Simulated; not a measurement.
# Formation energy and levels of the vacancy V_O (site 1) in Li5SbO5 (C2/m)

Wanted: the transition levels of a vacancy in Li5SbO5 (C2/m), from a cell of 88 host atoms with 1 O taken out.

Method: place-levels on PBEsol runs: charge-transition levels and formation energies with image-charge correction and potential alignment at the atomic sites.

## 1. The starting structure

The cell holds 87 atoms: 40 Li, 8 Sb and 39 O. Cell: a = 10.478 Å, b = 10.478 Å, c = 11.601 Å, α = 107.4°, β = 107.4°, γ = 45.2°. It derives from Li5SbO5 (space group C2/m). Nearest the centre at fractional (0.573, 0.573, 0.413): Li67 at 1.94 Å, Li68 at 1.95 Å, Sb82 at 1.98 Å, Li80 at 2.00 Å, Li25 at 2.05 Å, Li47 at 2.05 Å, O9 at 2.77 Å, O86 at 2.82 Å.

Known beforehand: the electronic dielectric constant, (3.28, 3.42, 3.24), and the static one, principal values (10.17, 11.71, 14.19), from a response run on this crystal (DFPT, PBEsol) at that run's own cell.

The cell's shortest repeat is 8.1 Å.

## 2. The runs of each charge state

Levels follow from differences of total energies between charge states, each relaxed by itself.

Random displacements of about 0.05 Å break the site symmetry at the start, so that the relaxation can reach a distorted minimum if there is one. Forces are taken at one point at (¼, ¼, ¼). The cell holds 1 electron more than the neutral one, with a uniform background that keeps it neutral on the whole. The electron count is odd, so at least one spin is unpaired; this run locks the moment at 1 μB.

The sampling was tested on the host first: at the k-points planned (1x1x1 shifted 0.25 0.25 0.25) its energy lies -0.001 eV an atom from the dense-mesh value, under the bound of 0.02 eV set for this test; that bounds the host's error, not the defect's.

One of the inputs; charge, spin and start change from state to state.

The input, qm1_M1.relax/input.yaml:

```yaml
crystal:
  lattice:
    - [9.67252098, -4.02857631, -0.00426999]
    - [9.67252098, 4.02857631, -0.00426999]
    - [-3.76185093, 0.0, 10.97365032]
  atoms:
    - { symbol: Li, position: [0.14416166, 0.14416166, 0.32854629] }
    - { symbol: Li, position: [0.0, 0.0, 0.25] }
[... 6 atom lines left out ...]
    - { symbol: O, position: [0.42104472, 0.42104472, 0.34073076] }
[... 15 atom lines left out ...]
    - { symbol: Li, position: [0.34427385, 0.84427385, 0.43001391] }
[... 1 atom line left out ...]
    - { symbol: Li, position: [0.35583834, 0.85583834, 0.17145371] }
[... 3 atom lines left out ...]
    - { symbol: O, position: [0.42104472, 0.92104472, 0.34073076] }
[... 6 atom lines left out ...]
    - { symbol: Li, position: [0.35583834, 0.85583834, 0.67145371] }
[... 2 atom lines left out ...]
    - { symbol: O, position: [0.25, 0.75, 0.5] }
[... 2 atom lines left out ...]
    - { symbol: O, position: [0.42748661, 0.92748661, 0.58711891] }
[... 2 atom lines left out ...]
    - { symbol: Li, position: [0.84427385, 0.34427385, 0.43001391] }
[... 1 atom line left out ...]
    - { symbol: Li, position: [0.85583834, 0.35583834, 0.17145371] }
[... 3 atom lines left out ...]
    - { symbol: O, position: [0.92104472, 0.42104472, 0.34073076] }
[... 6 atom lines left out ...]
    - { symbol: Li, position: [0.85583834, 0.35583834, 0.67145371] }
[... 2 atom lines left out ...]
    - { symbol: O, position: [0.75, 0.25, 0.5] }
[... 2 atom lines left out ...]
    - { symbol: O, position: [0.92748661, 0.42748661, 0.58711891] }
    - { symbol: Li, position: [0.64416166, 0.64416166, 0.32854629] }
    - { symbol: Li, position: [0.5, 0.5, 0.25] }
[... 6 atom lines left out ...]
    - { symbol: O, position: [0.57895528, 0.57895528, 0.15926924] }
[... 4 atom lines left out ...]
    - { symbol: Li, position: [0.65572615, 0.65572615, 0.56998609] }
[... 1 atom line left out ...]
    - { symbol: Sb, position: [0.5, 0.5, 0.5] }
[... 1 atom line left out ...]
    - { symbol: O, position: [0.75, 0.75, 0.5] }
[... 1 atom line left out ...]
    - { symbol: O, position: [0.57895528, 0.57895528, 0.65926924] }
    - { symbol: O, position: [0.92748661, 0.92748661, 0.58711891] }
  host:
    repeats: [2, 2, 2]
    atoms:
      - { symbol: Li, position: [0.28832333, 0.28832333, 0.65709259] }
      - { symbol: Li, position: [0.0, 0.0, 0.5] }
      # ... 9 more atoms of the perfect host
total_charge: -1
basis:
  ecutwfc: 420
  xc_grid: 2
hamiltonian:
  xc: pbesol
kpoints:
  mp_grid: { grid: [1, 1, 1], shift: [0.25, 0.25, 0.25] }
magnetization:
  spin_polarized: true
  initial_magnetization: 1
  spin_locking: { lock_magnetization: hard }
scf:
  occupations: { method: fixed }
  max_iter: 100
output:
  forces: true
  charged_corrections:
    epsilon: [3.28, 3.42, 3.24]
    static_epsilon: [[14.06, 0.0, 0.71], [0.0, 11.71, 0.0], [0.71, 0.0, 10.3]]
    defect_position: [0.572513, 0.572513, 0.412881]
relax:
  f_tol: 0.02
  max_steps: 80
  random_displacement: { amplitude: 0.05, seed: 628 }
checkpoint:
  write: "../qm1_M1.relax.run"
  compress: false
  write_wavefunctions: true
  write_every: 100000
```

Started as:

```
$ dft run input.yaml --threads 4 --pin off --max-ram 7536MiB --backend cpu --events-out ev --progress --plain --runs-dir out
```

The relaxed structure is kept and the sampling changed to a 2×2×2 shifted mesh.

The run of this state that the levels use, under PBEsol:

The input, qm1_M1.point/input.yaml:

```yaml
crystal:
  checkpoint: "../qm1_M1.relax.run"
  host: checkpoint
total_charge: -1
basis:
  ecutwfc: 420
  xc_grid: 2
hamiltonian:
  xc: pbesol
kpoints:
  mp_grid: { grid: [2, 2, 2], shift: [0.5, 0.5, 0.5] }
magnetization:
  spin_polarized: true
  initial_magnetization: 1
  spin_locking: { lock_magnetization: hard }
scf:
  occupations: { method: fermi_dirac, width: 0.01 }
  max_iter: 100
output:
  forces: true
  eigenvalues: true
  charged_corrections:
    epsilon: [3.28, 3.42, 3.24]
    static_epsilon: [[14.06, 0.0, 0.71], [0.0, 11.71, 0.0], [0.71, 0.0, 10.3]]
    defect_position: [0.572513, 0.572513, 0.412881]
  eigenstates: { localisation: true }
  populations: true
  efg: {}
  band_densities: [{ bands: [v1, v1] }, { bands: [c1, c1] }]
  write_density: true
  write_potential: true
  volumetric_format: npy
  elf: true
checkpoint:
  read: "../qm1_M1.relax.run"
  write: "../qm1_M1.point.run"
  compress: false
  write_wavefunctions: false
  write_every: 100000
```

Relaxations under PBEsol at one point at (¼, ¼, ¼); times on 4 threads of Arm Neoverse V2, shared host:

| charge | moment (μB) | occupations | outcome | steps | largest displacement against the far atoms (Å) | time |
| --- | --- | --- | --- | --- | --- | --- |
| −1 | 1 | fixed | converged | 10 | 0.34 | 3.8 min |
| 0 | 0 | fixed | converged | 11 | 0.30 | 2 min |
| +1 | 1 | fixed | converged | 7 | 0.32 | 2.9 min |
| +2 | 0 | fixed | converged | 8 | 0.38 | 1.8 min |

Single points under PBEsol at a 2×2×2 shifted mesh; times on 4 threads of Arm Neoverse V2, shared host:

| charge | moment (μB) | occupations | outcome | time |
| --- | --- | --- | --- | --- |
| −1 | 1 | fermi-dirac | converged | 4.1 min |
| 0 | 0 | fermi-dirac | converged | 1.9 min |
| +1 | 1 | fermi-dirac | converged | 3.4 min |
| +2 | 0 | fermi-dirac | converged | 98 s |

Distances (Å) from the ideal centre to the nearest atoms after relaxation with PBEsol:

| charge | moment (μB) | 1. | 2. | 3. | 4. | 5. | 6. |
| --- | --- | --- | --- | --- | --- | --- | --- |
| −1 | 1 | Sb 1.77 | Li 2.04 | Li 2.17 | Li 2.18 | Li 2.25 | Li 2.30 |
| 0 | 0 | Sb 1.77 | Li 2.04 | Li 2.15 | Li 2.18 | Li 2.24 | Li 2.29 |
| +1 | 1 | Sb 1.96 | Li 2.15 | Li 2.16 | Li 2.21 | Li 2.25 | Li 2.32 |
| +2 | 0 | Li 2.15 | Sb 2.15 | Li 2.25 | Li 2.26 | Li 2.30 | Li 2.31 |

## 3. place-levels, PBEsol

A charged cell interacts with its images and the background, and its potential has another zero than the host's. place-levels removes the first by a point-charge model, screened by the static dielectric constant since the ions have relaxed around the charge, and the second by comparing potentials at atoms far from the defect.

The host is a run of the defect-free crystal in the same cutoffs, grids and k-points, so that basis and sampling errors cancel in part in the differences. The host is run in a cell of 11 atoms on a matching mesh. Its band edges are searched through the zone by a band path, so the gap is smaller than, or equal to, that on the mesh. Chemical potentials are energies per atom of O (O2 molecule), run with the same functional and cutoff.

The input, levels.point.yaml:

```yaml
host:
  run: host.point.run
states: [qm1_M1.point.run, q0.point.run, qp1_M1.point.run, qp2.point.run]
geometry_from:
  qm1_M1.point.run: qm1_M1.relax.run
  q0.point.run: q0.relax.run
  qp1_M1.point.run: qp1_M1.relax.run
  qp2.point.run: qp2.relax.run
  host.point.run: host.relax.run
chemical_potentials:
  O:
    energy: -558.282649
    dataset: "<sha256 of the dataset>"
epsilon: [3.28, 3.42, 3.24]
static_epsilon:
  - [14.06, 0.0, 0.71]
  - [0.0, 11.71, 0.0]
  - [0.71, 0.0, 10.3]
vertical:
  - { from: qm1_M1.point.run, to: qm1_M1.point_neutral.run }
  - { from: qp1_M1.point.run, to: qp1_M1.point_neutral.run }
  - { from: qp2.point.run, to: qp2.point_neutral.run }
```

Started as:

```
$ dft place-levels levels.point.yaml -- --threads 4 --pin off --max-ram 7536MiB
```

Numbers of over 12 decimals in the logs are rounded to 6 here.

The log of the run:

```text
[... repeated set-up lines and file paths are left out, and long positions are rounded to six places ...]
(+2/+1) 1.275 eV above the valence edge, 1.850 eV under the conduction edge
(+1/0) 1.311 eV above the valence edge, 1.814 eV under the conduction edge
(0/-1) 3.125 eV above the valence edge (+3.730 eV without the band-filling correction), 0.000 eV under the conduction edge
formation energy of charge +2: +1.581 eV with the Fermi level at the valence edge
formation energy of charge +1: +2.857 eV with the Fermi level at the valence edge
formation energy of charge 0: +4.168 eV with the Fermi level at the valence edge
formation energy of charge -1: +7.293 eV with the Fermi level at the valence edge
vertical -1 to 0: no energy, since no alignment is typed
  the change from vertical[0].from (qm1_M1.point.run) to vertical[0].to (qm1_M1.point_neutral.run): by its potential at epsilon [3.28, 3.42, 3.24] it stands at 0.527 0.640 0.024, with an rms radius of about 5.7 Å (3.0 3.3 3.5 Å across the planes of the cell's [...]
vertical +1 to 0: no energy, since no alignment is typed
  the change from vertical[1].from (qp1_M1.point.run) to vertical[1].to (qp1_M1.point_neutral.run): by its potential at epsilon [3.28, 3.42, 3.24] it stands at 0.531 0.521 0.474, with an rms radius of about 2.0 Å (1.1 1.2 1.2 Å across the planes of the cell's [...]
vertical +2 to 0: no energy, since no alignment is typed
  the change from vertical[2].from (qp2.point.run) to vertical[2].to (qp2.point_neutral.run): by its potential at epsilon [3.28, 3.42, 3.24] it stands at 0.525 0.526 0.472, with an rms radius of about 2.9 Å (1.5 1.5 1.9 Å across the planes of the cell's [...]
  edges by pbesol, gap 3.125 eV; the host is sampled to repeats of 16.11 Å
  the defect's cells are sampled to repeats of 16.11 Å, like sampling
  charge +2: -81335.1191 eV with its correction of +0.536 eV, at epsilon [[14.06, 0, 0.71], [0, 11.71, 0], [0.71, 0, 10.3]], aligned at sites: -0.0804 eV, mean over 61 atomic sites at or beyond 4.03 Å from the host's site at [0.5725, 0.5725, 0.4128] by the [...]
  charge +1: -81328.8351 eV with its correction of +0.110 eV, at epsilon [[14.06, 0, 0.71], [0, 11.71, 0], [0.71, 0, 10.3]], aligned at sites: -0.0644 eV, mean over 61 atomic sites at or beyond 4.03 Å from the host's site at [0.5725, 0.5725, 0.4128] by the [...]
  charge 0: +0.000 eV for its dipole among its images, +0.078 omitted
  charge -1: -81313.7756 eV with its correction of +0.179 eV, at epsilon [[14.06, 0, 0.71], [0, 11.71, 0], [0.71, 0, 10.3]], aligned at sites: -0.0044 eV, mean over 61 atomic sites at or beyond 4.03 Å from the host's site at [0.5725, 0.5725, 0.4128] by the [...]
  of states[3] (qp2.point.run): it parts from the run at its places by a charge that spreads by about 1.5 Å along one vector (1.3 Å or more is wide), by its potential at epsilon [3.28, 3.42, 3.24], taken for that of held ions (one typed too small widens it), [...]
  of states[2] (qp1_M1.point.run): its displacements don't fall off away from the defect: farther atoms stand 0.043 Å off the host's places. [...]
  of states[1] (q0.point.run): the far atoms show a dipole or second moment of the defect's charge, for which the correction takes or leaves out 0.078 eV: further moments aren't read, and the relaxed atoms' own pattern can pass for one, so compare a larger [...]
  of states[0] (qm1_M1.point.run): it parts from the run at its places by a charge that spreads by about 3.3 Å along one vector (1.3 Å or more is wide), by its potential at epsilon [3.28, 3.42, 3.24], taken for that of held ions (one typed too small widens [...]
  of vertical[0].from (qm1_M1.point.run): its displacements don't fall off away from the defect: farther atoms stand 0.066 Å off the host's places. [...]
  of vertical[0].to (qm1_M1.point_neutral.run): its displacements don't fall off away from the defect: farther atoms stand 0.066 Å off the host's places. [...]
  of vertical[1].from (qp1_M1.point.run): its displacements don't fall off away from the defect: farther atoms stand 0.043 Å off the host's places. [...]
  of vertical[1].to (qp1_M1.point_neutral.run): its displacements don't fall off away from the defect: farther atoms stand 0.043 Å off the host's places. [...]
  of vertical[2].from (qp2.point.run): its displacements don't fall off away from the defect: farther atoms stand 0.043 Å off the host's places. [...]
  vertical[2].to (qp2.point_neutral.run): levels filled in part (TS 0.005 eV): its energy is of no whole electron's
  of vertical[2].to (qp2.point_neutral.run): its displacements don't fall off away from the defect: farther atoms stand 0.043 Å off the host's places. [...]
```

Run time: 0.46 s. Hardware: 4 threads of Arm Neoverse V2, shared host.

Under PBEsol the gap is 3.13 eV, (+2/+1) 1.28, (+1/0) 1.31, (0/−1) 3.13 (with band filling) eV.

Levels between the charges placed, in eV above the valence top:

|  | gap (eV) | (+2/+1) | (+1/0) | (0/−1) |
| --- | --- | --- | --- | --- |
| PBEsol | 3.13 | 1.28 | 1.31 | 3.13 |

Corrections by state:

| charge | moment (μB) | image terms and alignment (eV) | band filling (eV) | ε used | over the lowest of its charge, as the program ranks them, band filling apart (eV) |
| --- | --- | --- | --- | --- | --- |
| +2 | 0.0 | 0.536 | - | principal values (10.17, 11.71, 14.19) | 0.000 |
| +1 | 1.0 | 0.110 | - | principal values (10.17, 11.71, 14.19) | 0.000 |
| 0 | 0.0 | 0.000 | - | - | 0.000 |
| −1 | 1.0 | 0.179 | -0.605 | principal values (10.17, 11.71, 14.19) | 0.000 |

The charged structures listed were also run neutral, and place-levels reads from each pair, by the potential or the spins, how wide the charge is by which they differ; that can be the carrier of either run.

| charge | rms radius (Å) | spread where it is widest against the cell (Å) | wide from (Å) | reading |
| --- | --- | --- | --- | --- |
| +2 | 2.9 | 1.54 | 1.28 | wide |
| +1 | 2.0 | 1.18 | 1.28 | narrow |
| −1 | 5.7 | 3.33 | 1.28 | wide |

The neutral runs of these pairs need not share the spin of the lowest neutral state, and very wide values only mean spread over the cell.

From the program's caveats on the states, each cut to its opening words:

- charge +2: it parts from the run at its places by a charge that spreads by about 1.5 Å along one vector (1.3 Å or more is wide), by its potential at epsilon [3.28, 3.42, [...]
- charge +2, +1 (1 μB): its displacements don't fall off away from the defect: farther atoms stand 0.043 Å off the host's places
- charge 0: the far atoms show a dipole or second moment of the defect's charge, for which the correction takes or leaves out 0.078 eV: further moments aren't read, and [...]
- charge 0: its displacements don't fall off away from the defect: farther atoms stand 0.02 Å off the host's places
- charge −1 (1 μB): it parts from the run at its places by a charge that spreads by about 3.3 Å along one vector (1.3 Å or more is wide), by its potential at epsilon [3.28, 3.42, [...]
- charge −1 (1 μB): a band-filling correction moves a carrier to the host's band edge, which changes its energy by -0.605 eV
- charge −1 (1 μB): its sublattices stand up to 0.0418 Å off the host's, which by the two runs' forces adds about +0.01 eV to its energy against the host's, and moves the band [...]
- charge −1 (1 μB): its displacements don't fall off away from the defect: farther atoms stand 0.066 Å off the host's places
- charge −1 (1 μB): its moments are held at its close (magnetization.spin_locking), by a field of 0.208 eV a Bohr magneton, and its energy and levels are of the state that this [...]

[end of part 1 of 2]

[Logs are printed without paths, hosts, clocks, repeated set-up lines and the standing remarks that a program may print on its own settings, such as how far it seeks lower states.]

[Hosts, paths, dates, database ids (printed as entryN), source tags and the programs' standing remarks are cut or masked in the printed files.]

[Where a table of states has a column of steps, it counts the stored structures, which are thinned; the runs took as many ionic steps or more.]

[A defect's name tells the site on which it was built; relaxed atoms can leave that site.]

[For some hosts the program warned that the k-mesh of the response run may be too coarse for force constants and the static dielectric constant; such warnings are not shown here.]
